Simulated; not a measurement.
# Charge state +1 of F_i (6-fold void) in CsCaF3 (Pm-3m), part 2 of 3

Wanted: the geometry of F_i (6-fold void) at charge +1 in CsCaF3 (Pm-3m), and the states that it brings. We take a cell of 60 host atoms with 1 F put in.

Plane-wave PAW DFT, PBEsol; relaxation and single points of a defect supercell at fixed charge in a uniform background.

So far. Step 2 (Relaxation, PBEsol): After 60 cycles the residual stands at 0.54, against 3.9 at cycle 31 and a least value of 0.091. The cap of 60 cycles in the input ended the loop.

## Step 3: Relaxing the atoms

Level of this step: plane-wave PAW DFT, PBEsol; relaxation of all atoms of a defect supercell at fixed charge in a uniform background.

Each atom starts 0.05 Å or so off its site in a random direction: a symmetric start keeps its symmetry, and would miss off-centre moves and Jahn–Teller distortions. Forces are taken at one point at (¼, ¼, ¼). The cell holds 1 electron fewer than the neutral one, with a uniform background that keeps it neutral on the whole.

Run again with a Fermi–Dirac width of 0.01 eV in place of fixed occupations.

qp1.relax_smeared/input.yaml reads:

```yaml
crystal:
  lattice:
    - [8.98746522, 4.49373261, 0.0]
    - [-4.49373261, 4.49373261, 0.0]
    - [0.0, 0.0, 4.49373261]
  atoms:
    - { symbol: Cs, position: [0.0, 0.0, 0.0] }
    - { symbol: Cs, position: [0.33333333, 0.66666667, 0.0] }
    - { symbol: Cs, position: [0.66666667, 0.33333333, 0.0] }
    - { symbol: Ca, position: [0.0, 0.5, 0.5] }
    - { symbol: Ca, position: [0.33333333, 0.16666667, 0.5] }
    - { symbol: Ca, position: [0.66666667, 0.83333333, 0.5] }
    - { symbol: F, position: [0.16666667, 0.33333333, 0.5] }
    - { symbol: F, position: [0.5, 0.0, 0.5] }
    - { symbol: F, position: [0.83333333, 0.66666667, 0.5] }
    - { symbol: F, position: [0.16666667, 0.83333333, 0.5] }
    - { symbol: F, position: [0.5, 0.5, 0.5] }
    - { symbol: F, position: [0.83333333, 0.16666667, 0.5] }
    - { symbol: F, position: [0.0, 0.5, 0.0] }
    - { symbol: F, position: [0.33333333, 0.16666667, 0.0] }
    - { symbol: F, position: [0.66666667, 0.83333333, 0.0] }
  supercell: [1, 2, 2]
  defects:
    - { interstitial: { symbol: F, position: [0.666667, 0.666667, 0.25] } }
total_charge: 1
basis:
  ecutwfc: 420
  xc_grid: 2
hamiltonian:
  xc: pbesol
kpoints:
  mp_grid: { grid: [1, 1, 1], shift: [0.25, 0.25, 0.25] }
scf:
  occupations: { method: fermi_dirac, width: 0.01 }
  max_iter: 60
output:
  forces: true
  charged_corrections: { epsilon: 2.41, static_epsilon: 9.75 }
relax:
  f_tol: 0.02
  max_steps: 80
  random_displacement: { amplitude: 0.05, seed: 2317 }
checkpoint:
  write: "../qp1.relax_smeared.run"
  compress: false
  write_wavefunctions: true
  write_every: 100000
```

The run is started by

```console
> dft run input.yaml --threads 4 --pin off --max-ram 7536MiB --backend cpu --events-out ev --progress --plain --runs-dir out
```

Numbers of over 12 decimals in the logs are rounded to 6 here.

The log of the run:

```text
[...]
Crystal: 61 atoms, lattice volume = 1088.937 Å³
Basis set: ecut = 420 eV, 21293 PW (Γ), exchange–correlation on 144×180×128 points (8 copies of the dense FFT grid, shifted against one another)
Bands: 304, of which v1, the nominal top of the filled ones, is band 243 counted from 1 (242 counted from 0)
Symmetry: 1 space group operations
k-points: 1
[...]
SCF iter   1: F=—  HF=-118279.707579 eV  |F-HF|=—  |Δ(HF+E_count)|=         —  Δρ=3.76e-2  dr2=1.82e1  ethr=1.77e-3  ⟨swp⟩=10.0  Hψ=1595  notcnv=0  defer=4
[...]
SCF iter  28: F=-118276.351059 eV  HF=-118276.351060 eV  |F-HF|=7.87e-7  |Δ(HF+E_count)|=   4.25e-7  Δρ=1.85e-5  dr2=2.55e-6  ethr=2.06e-9  ⟨swp⟩=3.0  Hψ=641  notcnv=0
SCF 1 converged in 28 iterations: F = -118276.351059 eV  dr2 = 2.55e-6
[...]
relax step   1: F+E_penalty+E_count = -118276.35105893 eV  Δ(F+E_penalty+E_count) = +0.000e0 eV  max|allowed force component| = 2.472e0 eV/Å  Δτ_max = 0.0000 Å  (28 SCF iters, dr2 threshold 1.00e-5 eV, accepted)
[... the SCF cycles and remarks between the steps are left out from here to the last step ...]
relax step   2: F+E_penalty+E_count = -118277.31848001 eV  Δ(F+E_penalty+E_count) = -9.674e-1 eV  max|allowed force component| = 1.063e0 eV/Å  Δτ_max = 0.1949 Å  (23 SCF iters, dr2 threshold 1.00e-4 eV, accepted)
relax step   3: F+E_penalty+E_count = -118277.64867635 eV  Δ(F+E_penalty+E_count) = -3.302e-1 eV  max|allowed force component| = 1.096e-1 eV/Å  Δτ_max = 0.1616 Å  (21 SCF iters, dr2 threshold 7.06e-5 eV, accepted)
relax step   4: F+E_penalty+E_count = -118277.70521418 eV  Δ(F+E_penalty+E_count) = -5.654e-2 eV  max|allowed force component| = 2.240e-1 eV/Å  Δτ_max = 0.2000 Å  (25 SCF iters, dr2 threshold 7.51e-7 eV, accepted)
relax step   5: F+E_penalty+E_count = -118277.79313696 eV  Δ(F+E_penalty+E_count) = -8.792e-2 eV  max|allowed force component| = 4.453e-1 eV/Å  Δτ_max = 0.2000 Å  (46 SCF iters, dr2 threshold 3.14e-6 eV, accepted)
relax step   6: F+E_penalty+E_count = -118277.89713688 eV  Δ(F+E_penalty+E_count) = -1.040e-1 eV  max|allowed force component| = 5.407e-1 eV/Å  Δτ_max = 0.1849 Å  (21 SCF iters, dr2 threshold 1.00e-4 eV, accepted)
relax step   7: F+E_penalty+E_count = -118277.99693249 eV  Δ(F+E_penalty+E_count) = -9.980e-2 eV  max|allowed force component| = 3.558e-1 eV/Å  Δτ_max = 0.1933 Å  (25 SCF iters, dr2 threshold 1.00e-4 eV, accepted)
relax step   8: F+E_penalty+E_count = -118278.12901403 eV  Δ(F+E_penalty+E_count) = -1.321e-1 eV  max|allowed force component| = 2.194e-1 eV/Å  Δτ_max = 0.2000 Å  (18 SCF iters, dr2 threshold 5.48e-5 eV, accepted)
relax step   9: F+E_penalty+E_count = -118278.24108008 eV  Δ(F+E_penalty+E_count) = -1.121e-1 eV  max|allowed force component| = 2.600e-1 eV/Å  Δτ_max = 0.1943 Å  (22 SCF iters, dr2 threshold 1.83e-5 eV, accepted)
relax step  10: F+E_penalty+E_count = -118278.33753866 eV  Δ(F+E_penalty+E_count) = -9.646e-2 eV  max|allowed force component| = 1.482e-1 eV/Å  Δτ_max = 0.1946 Å  (10 SCF iters, dr2 threshold 2.57e-5 eV, accepted)
relax step  11: F+E_penalty+E_count = -118278.18963836 eV  Δ(F+E_penalty+E_count) = +1.479e-1 eV  max|allowed force component| = 1.062e0 eV/Å  Δτ_max = 0.1972 Å  (9 SCF iters, dr2 threshold 7.14e-6 eV, rejected (line search))
relax step  12: F+E_penalty+E_count = -118278.35781817 eV  Δ(F+E_penalty+E_count) = -2.028e-2 eV  max|allowed force component| = 2.045e-1 eV/Å  Δτ_max = 0.0696 Å  (15 SCF iters, accepted)
relax step  13: F+E_penalty+E_count = -118278.36421936 eV  Δ(F+E_penalty+E_count) = -6.401e-3 eV  max|allowed force component| = 9.706e-2 eV/Å  Δτ_max = 0.0661 Å  (7 SCF iters, dr2 threshold 1.36e-5 eV, accepted)
relax step  14: F+E_penalty+E_count = -118278.36837411 eV  Δ(F+E_penalty+E_count) = -4.155e-3 eV  max|allowed force component| = 3.229e-2 eV/Å  Δτ_max = 0.0483 Å  (8 SCF iters, dr2 threshold 2.12e-6 eV, accepted)
SCF iter   1: F=—  HF=-118278.388268 eV  |F-HF|=—  |Δ(HF+E_count)|=         —  Δρ=5.55e-3  dr2=1.93e-1  ethr=9.83e-5  ⟨swp⟩=6.0  Hψ=755  notcnv=0  defer=55
[...]
SCF iter  10: F=-118278.369444 eV  HF=-118278.369444 eV  |F-HF|=5.30e-9  |Δ(HF+E_count)|=   2.36e-8  Δρ=1.21e-6  dr2=1.13e-8  ethr=2.06e-11  ⟨swp⟩=3.0  Hψ=782  notcnv=0
SCF 15 converged in 10 iterations: F = -118278.369444 eV  dr2 = 1.13e-8
relax step  15: F+E_penalty+E_count = -118278.36944409 eV  Δ(F+E_penalty+E_count) = -1.070e-3 eV  max|allowed force component| = 1.979e-2 eV/Å  Δτ_max = 0.0328 Å  (10 SCF iters, accepted)
NSCF: frozen V_eff on 1 k-points
the band table was solved once a step of the walk had ended and its energy, with any forces and stress, was formed, with the checks that follow a solve (1221 applications of the Hamiltonian). They found nothing against the state; [...]
SCF converged after 10 iterations
Free energy (F): -118278.369444 eV
[...]
Internal energy: -118278.369444 eV  (E = F + TS)
E sigma→0 (E₀):  -118278.369444 eV
Fermi energy:    3.056819 eV
[...]
--- Forces (eV/Å), atoms counted from 1 ---
  atom   1  Cs    -0.00385713    -0.00260513     0.00031386
  atom   2  Cs     0.00195396    -0.00345824     0.00058913
  [... 3 atoms left out ...]
  atom   6  Ca     0.00872970     0.01347858     0.00047911
  [... 26 atoms left out ...]
  atom  33  Cs     0.00325942     0.00005370    -0.00096759
  atom  34  Ca    -0.01120972    -0.01545018     0.00005961
  [... 1 atom left out ...]
  atom  36  Ca     0.01979256     0.01482313    -0.00006172
  [... 1 atom left out ...]
  atom  38  F     -0.00674564    -0.00023660    -0.00004992
  atom  39  F     -0.01545299    -0.00170082     0.00014026
  [... 1 atom left out ...]
  atom  41  F     -0.00336126    -0.00038223     0.00007023
  atom  42  F      0.00090517    -0.01071696    -0.00173230
  [... 5 atoms left out ...]
  atom  48  Cs     0.00362246     0.00087390     0.00057814
  [... 12 atoms left out ...]
  atom  61  F      0.01817914     0.00569486     0.00163014
  max |Σ_I F_I| component: 5.33e-5 eV/Å
--- Charged-cell corrections in eV (Makov–Payne, q = +1.000 e, ε = 9.750) ---
  F (periodic)     = -118278.369444  (uncorrected; the corrections below are reported, never added to it)
  E_corr1          = +0.199289  (monopole, q²α_M/2εL)
  F Makov-Payne    = -118278.170155  (F + E_corr1; no measured alignment; for a localised charge, not one spread in a band: unchecked)
  no potential alignment in this run, which stands beside a crystal: run the host's input off dft write-host-input, and read the two finished runs by dft place-levels (neither reads a slab, a wire or a sheet, whose cell leaves a vacuum)
--- Band table (eV) ---
[...]
--- Relaxed structure (15 steps of the walk, 14 accepted, 0 SCFs on fresh bases) ---
  F+E_penalty+E_count = -118278.36944409 eV   max|allowed force component| = 1.979e-2 eV/Å
  atoms:
    - { symbol: Cs, position: [0.002568, 0.003959, -0.008032] }
    - { symbol: Cs, position: [0.328378, 0.330985, -0.001925] }
    [... 3 atoms left out ...]
    - { symbol: Ca, position: [0.657899, 0.409174, 0.250417] }
    [... 26 atoms left out ...]
    - { symbol: Cs, position: [0.650573, 0.659722, -0.021843] }
    - { symbol: Ca, position: [0.035965, 0.754972, 0.250442] }
    [... 1 atom left out ...]
    - { symbol: Ca, position: [0.646528, 0.918868, 0.250382] }
    [... 1 atom left out ...]
    - { symbol: F, position: [0.503961, 0.499388, 0.250426] }
    - { symbol: F, position: [0.843311, 0.861902, 0.250093] }
    [... 1 atom left out ...]
    - { symbol: F, position: [0.498873, 0.747958, 0.250416] }
    - { symbol: F, position: [0.826683, 0.586771, 0.251143] }
    [... 5 atoms left out ...]
    - { symbol: Cs, position: [0.650507, 0.659658, 0.522713] }
    [... 12 atoms left out ...]
    - { symbol: F, position: [0.805412, 0.722066, 0.250465] }
```

Wall time 5.6 min (4 threads of Arm Neoverse V2, shared host); peak memory 2.1 GiB; 21 min of CPU time.

Step by step:

```
step  energy less that of the first step (eV)  largest force component (eV/Å)
   1                                   0.0000                          2.4725
   2                                  -0.9674                          1.0626
   3                                  -1.2976                          0.1096
   4                                  -1.3542                          0.2240
   5                                  -1.4421                          0.4453
   6                                  -1.5461                          0.5407
   7                                  -1.6459                          0.3558
   8                                  -1.7780                          0.2194
   9                                  -1.8900                          0.2600
  10                                  -1.9865                          0.1482
  11                                  -1.8386                          1.0617
  12                                  -2.0068                          0.2045
  13                                  -2.0132                          0.0971
  14                                  -2.0173                          0.0323
  15                                  -2.0184                          0.0198
```

Relaxation step 11 was tried and not accepted.

The atoms that moved most (Å, from the sites as typed, ahead of the random displacement, the mean shift of all atoms taken out):

```csv
atom,dx,dy,dz,length
F61,0.746,1.118,0.001,1.344
F39,-0.171,0.298,-0.003,0.344
Ca34,0.275,0.203,0.000,0.342
Cs48,-0.086,-0.139,0.200,0.258
Cs33,-0.086,-0.138,-0.200,0.258
Ca36,-0.204,-0.074,0.000,0.217
F37,0.120,-0.081,0.000,0.145
F12,0.087,-0.089,-0.003,0.124
```

The largest force component ends at 0.0198 eV/Å, within the tolerance of 0.02 eV/Å. The energy fell by 2.02 eV, counted from the randomly displaced start.

Neighbours of F61 at the end:

```
atom  distance (Å)
 F39         1.696
 F42         1.799
Ca34         2.220
Cs48         2.874
Cs33         2.874
 F43         2.938
 F58         2.938
 F41         3.200
```

Among the atoms that came to bonding distance: F39–F61 1.70 Å (from 2.25); F42–F61 1.80 Å (from 2.25).

(Part 2 of 3 ends here.)

[Logs are printed without paths, hosts, clocks, repeated set-up lines and the standing remarks that a program may print on its own settings, such as how far it seeks lower states.]

[Hosts, paths, dates, database ids (printed as entryN), source tags and the programs' standing remarks are cut or masked in the printed files.]

[A defect's name tells the site on which it was built; relaxed atoms can leave that site.]

[For some hosts the program warned that the k-mesh of the response run may be too coarse for force constants and the static dielectric constant; such warnings are not shown here.]
